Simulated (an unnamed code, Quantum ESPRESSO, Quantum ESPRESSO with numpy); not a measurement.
# AlP: band edges in two programs, part 2 of 4

How far can the band-edge numbers of AlP be trusted? Compute them twice, with different programs.

Quantum ESPRESSO 7.5 and the unnamed code; DFT LDA, scalar-relativistic, plane waves, GBRV ultrasoft pseudopotentials (the session's first sound run).

So far, gap on the ground-state mesh (eV): step 2 (ground state, Quantum ESPRESSO) 1.43.

The database entry behind the starting cell differs from later determinations by our own check (0.1 to 0.3 % short, probably kX units), so it need not match the best structure at ambient conditions.

**3. Bands over the whole zone, Quantum ESPRESSO**

Transport needs the bands over the whole zone. They are solved at fixed density on 20×20×20 points, with empty bands.

nscf.in

```
&control
  verbosity = 'high'
   calculation = 'nscf'
   prefix = 'x'
   outdir = './tmp'
   pseudo_dir = './pseudo'
/
&system
  nbnd = 12
   ibrav = 0
   nat = 2
   ntyp = 2
   ecutwfc = 40.0
   ecutrho = 240.0
   occupations = 'fixed'
/
&electrons
  diago_full_acc = .true.
  diago_thr_init = 1.0d-9
   conv_thr = 1.0d-12
   mixing_beta = 0.7
   electron_maxstep = 100
/
ATOMIC_SPECIES
 Al     26.9815  Al.upf
 P      30.9738  P.upf
CELL_PARAMETERS angstrom
     0.000000000    2.725500000    2.725500000
     2.725500000    0.000000000    2.725500000
     2.725500000    2.725500000    0.000000000
ATOMIC_POSITIONS crystal
 Al     0.000000000   0.000000000   0.000000000
 P      0.250000000   0.250000000   0.250000000
K_POINTS automatic
 20 20 20 0 0 0
```

Launch:

```console
> OMP_NUM_THREADS=1 mpirun -n 4 pw.x -nk 4 -in nscf.in > nscf.out
```

Log:

```text
[banner, memory and clock lines left out]
Program PWSCF v.7.5

     Atomic positions and unit cell read from directory:
     ./tmp/x.save/

     Message from routine setup:
     using ibrav=0 with symmetry is DISCOURAGED, use correct ibrav instead

     G-vector sticks info

     bravais-lattice index     =            0
     lattice parameter (alat)  =       7.2838  a.u.
     unit-cell volume          =     273.2531 (a.u.)^3
     number of atoms/cell      =            2
     number of atomic types    =            2
     number of electrons       =         8.00
     number of Kohn-Sham states=           12
     kinetic-energy cutoff     =      40.0000  Ry
     charge density cutoff     =     240.0000  Ry
     Exchange-correlation=  SLA  PZ   NOGX NOGC
                           (   1   1   0   0   0   0   0)

     celldm(1)=   7.283834  celldm(2)=   0.000000  celldm(3)=   0.000000
     celldm(4)=   0.000000  celldm(5)=   0.000000  celldm(6)=   0.000000

     crystal axes: (cart. coord. in units of alat)
               a(1) = (   0.000000   0.707107   0.707107 )
               a(2) = (   0.707107   0.000000   0.707107 )
               a(3) = (   0.707107   0.707107   0.000000 )

     reciprocal axes: (cart. coord. in units 2 pi/alat)
               b(1) = ( -0.707107  0.707107  0.707107 )
               b(2) = (  0.707107 -0.707107  0.707107 )
               b(3) = (  0.707107  0.707107 -0.707107 )

     PseudoPot. # 1 for Al read from file:
     ./pseudo/Al.upf
     Pseudo is Ultrasoft + core correction, Zval =  3.0
     Using radial grid of  893 points,  3 beta functions with:
                l(1) =   0
                l(2) =   1
                l(3) =   2
     Q(r) pseudized with  8 coefficients,  rinner =    0.900   0.900   0.900
                                                       0.900   0.900

     PseudoPot. # 2 for P  read from file:
     ./pseudo/P.upf
     Pseudo is Ultrasoft + core correction, Zval =  5.0
     Using radial grid of  903 points,  6 beta functions with:
                l(1) =   0
                l(2) =   0
                l(3) =   1
                l(4) =   1
                l(5) =   2
                l(6) =   2
     Q(r) pseudized with  8 coefficients,  rinner =    1.300   1.300   1.300
                                                       1.300   1.300

     atomic species   valence    mass     pseudopotential
     Al                3.00    26.98150     Al( 1.00)
     P                 5.00    30.97380     P ( 1.00)

     24 Sym. Ops. (no inversion) found

   Cartesian axes

     site n.     atom                  positions (alat units)
         1        Al     tau(   1) = (   0.0000000   0.0000000   0.0000000  )
         2        P      tau(   2) = (   0.3535534   0.3535534   0.3535534  )

   Crystallographic axes

     site n.     atom                  positions (cryst. coord.)
         1        Al     tau(   1) = (  0.0000000  0.0000000  0.0000000  )
         2        P      tau(   2) = (  0.2500000  0.2500000  0.2500000  )

     number of k points=   256
                       cart. coord. in units 2pi/alat
        k(    1) = (   0.0000000   0.0000000   0.0000000), wk =   0.0002500
        k(    2) = (   0.0353553   0.0353553  -0.0353553), wk =   0.0020000
        k(    3) = (   0.0707107   0.0707107  -0.0707107), wk =   0.0020000
        k(    4) = (   0.1060660   0.1060660  -0.1060660), wk =   0.0020000
        k(    5) = (   0.1414214   0.1414214  -0.1414214), wk =   0.0020000
        k(    6) = (   0.1767767   0.1767767  -0.1767767), wk =   0.0020000
        [...]

                       cryst. coord.
        k(    1) = (   0.0000000   0.0000000   0.0000000), wk =   0.0002500
        k(    2) = (  -0.0000000  -0.0000000   0.0500000), wk =   0.0020000
        k(    3) = (  -0.0000000  -0.0000000   0.1000000), wk =   0.0020000
        k(    4) = (   0.0000000   0.0000000   0.1500000), wk =   0.0020000
        k(    5) = (  -0.0000000  -0.0000000   0.2000000), wk =   0.0020000
        k(    6) = (   0.0000000   0.0000000   0.2500000), wk =   0.0020000
        [...]

     Dense  grid:    17153 G-vectors     FFT dimensions: (  36,  36,  36)

     Smooth grid:     9377 G-vectors     FFT dimensions: (  30,  30,  30)

     The potential is recalculated from file :
     ./tmp/x.save/charge-density

     Starting wfcs are    8 randomized atomic wfcs +    4 random wfcs

     Band Structure Calculation
     Davidson diagonalization with overlap

     Computing kpt #:     1  of    64 on this pool

     Computing kpt #:     2  of    64 on this pool

     Computing kpt #:     3  of    64 on this pool

     Computing kpt #:     4  of    64 on this pool

     Computing kpt #:     5  of    64 on this pool

     Computing kpt #:     6  of    64 on this pool

     Computing kpt #:     7  of    64 on this pool

     Computing kpt #:     8  of    64 on this pool

     Computing kpt #:     9  of    64 on this pool

     Computing kpt #:    10  of    64 on this pool

     Computing kpt #:    11  of    64 on this pool

     Computing kpt #:    12  of    64 on this pool

     Computing kpt #:    13  of    64 on this pool

     Computing kpt #:    14  of    64 on this pool

     Computing kpt #:    15  of    64 on this pool

     Computing kpt #:    16  of    64 on this pool

[...]
Computing kpt #:    57  of    64 on this pool

     Computing kpt #:    58  of    64 on this pool

     Computing kpt #:    59  of    64 on this pool

     Computing kpt #:    60  of    64 on this pool

     Computing kpt #:    61  of    64 on this pool

     Computing kpt #:    62  of    64 on this pool

     Computing kpt #:    63  of    64 on this pool

     Computing kpt #:    64  of    64 on this pool

     ethr =  1.00E-09,  avg # of iterations = 64.5

     End of band structure calculation

          k = 0.0000 0.0000 0.0000 (  1211 PWs)   bands (ev):

    -6.6916   4.8770   4.8770   4.8770   7.9882   9.3297   9.3297   9.3297
    13.6773  13.6773  14.7844  16.9762

          k = 0.0354 0.0354-0.0354 (  1209 PWs)   bands (ev):

    -6.6633   4.6146   4.8499   4.8499   8.1647   9.3577   9.3825   9.3825
    13.5598  13.5598  14.9258  16.8345

          k = 0.0707 0.0707-0.0707 (  1191 PWs)   bands (ev):

    -6.5793   3.9928   4.7749   4.7749   8.4040   9.5247   9.5247   9.5864
    13.3008  13.3008  15.2867  16.5462

          k = 0.1061 0.1061-0.1061 (  1173 PWs)   bands (ev):

    -6.4417   3.2274   4.6671   4.6671   8.3887   9.7094   9.7094  10.1608
    13.0629  13.0629  15.5099  16.5694

     [... levels at further points cut ...]
          k =-0.7071 0.3536 0.0000 (  1176 PWs)   bands (ev):

    -4.2480  -0.1234   1.6305   1.9836   9.1053  10.7017  10.8852  11.1271
    15.9821  16.6966  18.0324  18.9525

     highest occupied, lowest unoccupied level (ev):     4.8770    6.3113

     XML data file, pseudopotentials, collected wavefunctions
```

Numbers from this step:

| Property | Result |
| --- | --- |
| gap on the band mesh | 1.434 eV |

**4. Effective masses, Quantum ESPRESSO**

The curvature is taken from levels at small steps around each extremum, in 13 directions and at two step lengths.

bands.in, as its differences from nscf.in of step 3:

```diff
@@ -2,3 +2,3 @@
   verbosity = 'high'
-   calculation = 'nscf'
+   calculation = 'bands'
    prefix = 'x'
@@ -33,3 +33,12 @@
  P      0.250000000   0.250000000   0.250000000
-K_POINTS automatic
- 20 20 20 0 0 0
+K_POINTS crystal
+ 106
+   0.000000000 -0.500000000 -0.500000000 1
+   0.000000000 -0.482648928 -0.482648928 1
+   0.017351072 -0.500000000 -0.482648928 1
+   0.017351072 -0.482648928 -0.500000000 1
+   0.012269061 -0.487730939 -0.475461879 1
+  -0.012269061 -0.487730939 -0.500000000 1
+   0.012269061 -0.475461879 -0.487730939 1
+  -0.012269061 -0.500000000 -0.487730939 1
+      [... 98 more points cut here ...]
```

Launch:

```console
> OMP_NUM_THREADS=1 mpirun -n 4 pw.x -nk 4 -in bands.in > bands.out
```

Log:

```text
[banner, memory and clock lines left out]
Program PWSCF v.7.5

     Atomic positions and unit cell read from directory:
     ./tmp/x.save/

     Message from routine setup:
     using ibrav=0 with symmetry is DISCOURAGED, use correct ibrav instead

     G-vector sticks info

     bravais-lattice index     =            0
     lattice parameter (alat)  =       7.2838  a.u.
     unit-cell volume          =     273.2531 (a.u.)^3
     number of atoms/cell      =            2
     number of atomic types    =            2
     number of electrons       =         8.00
     number of Kohn-Sham states=           12
     kinetic-energy cutoff     =      40.0000  Ry
     charge density cutoff     =     240.0000  Ry
     Exchange-correlation=  SLA  PZ   NOGX NOGC
                           (   1   1   0   0   0   0   0)

     celldm(1)=   7.283834  celldm(2)=   0.000000  celldm(3)=   0.000000
     celldm(4)=   0.000000  celldm(5)=   0.000000  celldm(6)=   0.000000

     crystal axes: (cart. coord. in units of alat)
               a(1) = (   0.000000   0.707107   0.707107 )
               a(2) = (   0.707107   0.000000   0.707107 )
               a(3) = (   0.707107   0.707107   0.000000 )

     reciprocal axes: (cart. coord. in units 2 pi/alat)
               b(1) = ( -0.707107  0.707107  0.707107 )
               b(2) = (  0.707107 -0.707107  0.707107 )
               b(3) = (  0.707107  0.707107 -0.707107 )

     PseudoPot. # 1 for Al read from file:
     ./pseudo/Al.upf
     Pseudo is Ultrasoft + core correction, Zval =  3.0
     Using radial grid of  893 points,  3 beta functions with:
                l(1) =   0
                l(2) =   1
                l(3) =   2
     Q(r) pseudized with  8 coefficients,  rinner =    0.900   0.900   0.900
                                                       0.900   0.900

     PseudoPot. # 2 for P  read from file:
     ./pseudo/P.upf
     Pseudo is Ultrasoft + core correction, Zval =  5.0
     Using radial grid of  903 points,  6 beta functions with:
                l(1) =   0
                l(2) =   0
                l(3) =   1
                l(4) =   1
                l(5) =   2
                l(6) =   2
     Q(r) pseudized with  8 coefficients,  rinner =    1.300   1.300   1.300
                                                       1.300   1.300

     atomic species   valence    mass     pseudopotential
     Al                3.00    26.98150     Al( 1.00)
     P                 5.00    30.97380     P ( 1.00)

     24 Sym. Ops. (no inversion) found

   Cartesian axes

     site n.     atom                  positions (alat units)
         1        Al     tau(   1) = (   0.0000000   0.0000000   0.0000000  )
         2        P      tau(   2) = (   0.3535534   0.3535534   0.3535534  )

   Crystallographic axes

     site n.     atom                  positions (cryst. coord.)
         1        Al     tau(   1) = (  0.0000000  0.0000000  0.0000000  )
         2        P      tau(   2) = (  0.2500000  0.2500000  0.2500000  )

     number of k points=   106
                       cart. coord. in units 2pi/alat
        k(    1) = (  -0.7071068   0.0000000   0.0000000), wk =   0.0188679
        k(    2) = (  -0.6825687  -0.0000000   0.0000000), wk =   0.0188679
        k(    3) = (  -0.7071068   0.0245381  -0.0000000), wk =   0.0188679
        k(    4) = (  -0.7071068  -0.0000000   0.0245381), wk =   0.0188679
        k(    5) = (  -0.6897557   0.0173511   0.0000000), wk =   0.0188679
        k(    6) = (  -0.6897557  -0.0173511   0.0000000), wk =   0.0188679
        [...]

                       cryst. coord.
        k(    1) = (   0.0000000  -0.5000000  -0.5000000), wk =   0.0188679
        k(    2) = (   0.0000000  -0.4826489  -0.4826489), wk =   0.0188679
        k(    3) = (   0.0173511  -0.5000000  -0.4826489), wk =   0.0188679
        k(    4) = (   0.0173511  -0.4826489  -0.5000000), wk =   0.0188679
        k(    5) = (   0.0122691  -0.4877309  -0.4754619), wk =   0.0188679
        k(    6) = (  -0.0122691  -0.4877309  -0.5000000), wk =   0.0188679
        [...]

     Dense  grid:    17153 G-vectors     FFT dimensions: (  36,  36,  36)

     Smooth grid:     9377 G-vectors     FFT dimensions: (  30,  30,  30)

     The potential is recalculated from file :
     ./tmp/x.save/charge-density

     Starting wfcs are    8 randomized atomic wfcs +    4 random wfcs

     Band Structure Calculation
     Davidson diagonalization with overlap

     Computing kpt #:     1  of    27 on this pool

     Computing kpt #:     2  of    27 on this pool

     Computing kpt #:     3  of    27 on this pool

     Computing kpt #:     4  of    27 on this pool

     Computing kpt #:     5  of    27 on this pool

     Computing kpt #:     6  of    27 on this pool

     Computing kpt #:     7  of    27 on this pool

     Computing kpt #:     8  of    27 on this pool

     Computing kpt #:     9  of    27 on this pool

     Computing kpt #:    10  of    27 on this pool

     Computing kpt #:    11  of    27 on this pool

     Computing kpt #:    12  of    27 on this pool

     Computing kpt #:    13  of    27 on this pool

     Computing kpt #:    14  of    27 on this pool

     Computing kpt #:    15  of    27 on this pool

     Computing kpt #:    16  of    27 on this pool

[...]
Computing kpt #:    20  of    27 on this pool

     Computing kpt #:    21  of    27 on this pool

     Computing kpt #:    22  of    27 on this pool

     Computing kpt #:    23  of    27 on this pool

     Computing kpt #:    24  of    27 on this pool

     Computing kpt #:    25  of    27 on this pool

     Computing kpt #:    26  of    27 on this pool

     Computing kpt #:    27  of    27 on this pool

     ethr =  1.00E-09,  avg # of iterations = 64.3

     End of band structure calculation

          k =-0.7071 0.0000 0.0000 (  1162 PWs)   bands (ev):

    -4.3012  -0.5182   2.7267   2.7267   6.3113   7.1949  15.7585  15.7585
    16.6878  16.8540  16.8540  17.7010

          k =-0.6826-0.0000 0.0000 (  1162 PWs)   bands (ev):

    -4.3149  -0.4996   2.7310   2.7310   6.3190   7.2024  15.6658  15.6658
    16.6461  16.9490  16.9490  17.6390

          k =-0.7071 0.0245-0.0000 (  1162 PWs)   bands (ev):

    -4.3006  -0.5146   2.7123   2.7150   6.3364   7.2202  15.6769  15.7446
    16.4303  16.8266  17.0868  17.7759

          k =-0.7071-0.0000 0.0245 (  1162 PWs)   bands (ev):

    -4.3006  -0.5146   2.7123   2.7150   6.3364   7.2202  15.6769  15.7446
    16.4303  16.8266  17.0868  17.7759

     [... levels at further points cut ...]
          k = 0.0106-0.0106-0.0106 (  1209 PWs)   bands (ev):

    -6.6890   4.8516   4.8745   4.8745   8.0068   9.3312   9.3346   9.3346
    13.6659  13.6659  14.7975  16.9623

     XML data file, pseudopotentials, collected wavefunctions
```

This step gave:

```
gap                             : 1.434 eV
least direct gap at the extrema : 3.111 eV
```

Principal masses from central differences at 0.008 and 0.03 1/Å; none where several bands meet, where no mass tensor could be fitted or where the gap at the point is too small for a parabola; 0.04 and 0.08 1/Å away from Γ, extrapolated to zero step, since the plane-wave count jumps with k. Band extrema:

| band | point | k1 | k2 | k3 | valleys in the zone | degeneracy | E - E_VBM (eV) | direct gap there (eV) | m1 (m_e) | m2 (m_e) | m3 (m_e) | DOS mass of one valley (m_e) | conductivity mass (m_e) | non-parabolicity (1/eV) |
| --- | --- | --- | --- | --- | --- | --- | --- | --- | --- | --- | --- | --- | --- | --- |
| conduction | X | 0 | -0.5 | -0.5 | 3 | 1 | 1.434 | 3.584 | 0.242 | 0.242 | 0.793 | 0.36 | 0.315 | - |
| valence | Γ | 0 | 0 | 0 | 1 | 3 | 0 | 3.111 | - | - | - | - | - | - |

Cartesian directions of the cell. Directional masses, by row:

| band | point | branch from the edge | offset from the edge (eV) | m along 100 (m_e) | m along 010 (m_e) | m along 001 (m_e) | m along 110 (m_e) | m along 101 (m_e) | m along 011 (m_e) | m along 111 (m_e) |
| --- | --- | --- | --- | --- | --- | --- | --- | --- | --- | --- |
| conduction | X | 1 | 0 | 0.794 | 0.242 | 0.242 | 0.371 | 0.371 | 0.243 | 0.315 |
| valence | Γ | 1 | 0 | 0.533 | 0.533 | 0.533 | 6.42 | 6.42 | 6.42 | 1.37 |
| valence | Γ | 2 | 0 | 0.533 | 0.533 | 0.533 | 0.533 | 0.533 | 0.533 | 1.37 |
| valence | Γ | 3 | 0 | 0.193 | 0.193 | 0.193 | 0.145 | 0.145 | 0.145 | 0.134 |

The refined gap is 1.434 eV, within a few meV of the value on the ground-state mesh. The valence top is threefold here, which spin–orbit coupling would split.

**5. Transport from the interpolated bands, Quantum ESPRESSO**

The bands are interpolated by star functions and summed on a fine mesh. With rigid bands and one relaxation time τ, the Seebeck coefficient is free of τ and the conductivities scale with it.

This step: DFT LDA, scalar-relativistic, plane waves, GBRV ultrasoft pseudopotentials (Quantum ESPRESSO with numpy post-processing).

Numbers from this step:

```yaml
hole_density_of_states_mass_at_300_k: 2.27 m_e, all valleys
electron_density_of_states_mass_at_300_k: 0.771 m_e, all valleys; rough where light
gap_used: 1.434 eV
```

Mean of the diagonal. Seebeck coefficient against n-type doping:

| n-type doping (cm^-3) | 300 K (μV/K) | 600 K (μV/K) | 900 K (μV/K) |
| --- | --- | --- | --- |
| 1.0e17 | -655 | -747 | -755 |
| 1.0e18 | -457 | -549 | -607 |
| 3.0e18 | -363 | -455 | -513 |
| 1.0e19 | -262 | -352 | -410 |
| 3.0e19 | -176 | -261 | -317 |
| 1.0e20 | -98.5 | -169 | -221 |
| 3.0e20 | -53.1 | -102 | -144 |
| 1.0e21 | -28.5 | -56.9 | -84.6 |

Mean of the diagonal. Seebeck coefficient against p-type doping:

| p-type doping (cm^-3) | 300 K (μV/K) | 600 K (μV/K) | 900 K (μV/K) |
| --- | --- | --- | --- |
| 1.0e17 | 801 | 882 | 814 |
| 1.0e18 | 603 | 683 | 733 |
| 3.0e18 | 508 | 589 | 640 |
| 1.0e19 | 405 | 485 | 536 |
| 3.0e19 | 311 | 391 | 442 |
| 1.0e20 | 210 | 289 | 340 |
| 3.0e20 | 125 | 200 | 248 |
| 1.0e21 | 63 | 116 | 157 |

Settings: bands on 20×20×20 points, 1607 star functions (5 a point), sums on 120×120×120; no shift of the gap.

(Part 2 of 4 ends here.)

[Launcher and loader lines and one remark on files are left out of these logs.]

[Logs are printed without paths, hosts, clocks, repeated set-up lines and the standing remarks that a program may print on its own settings, such as how far it seeks lower states.]

[Hosts, paths, dates, database ids (printed as entryN), source tags and the programs' standing remarks are cut or masked in the printed files.]
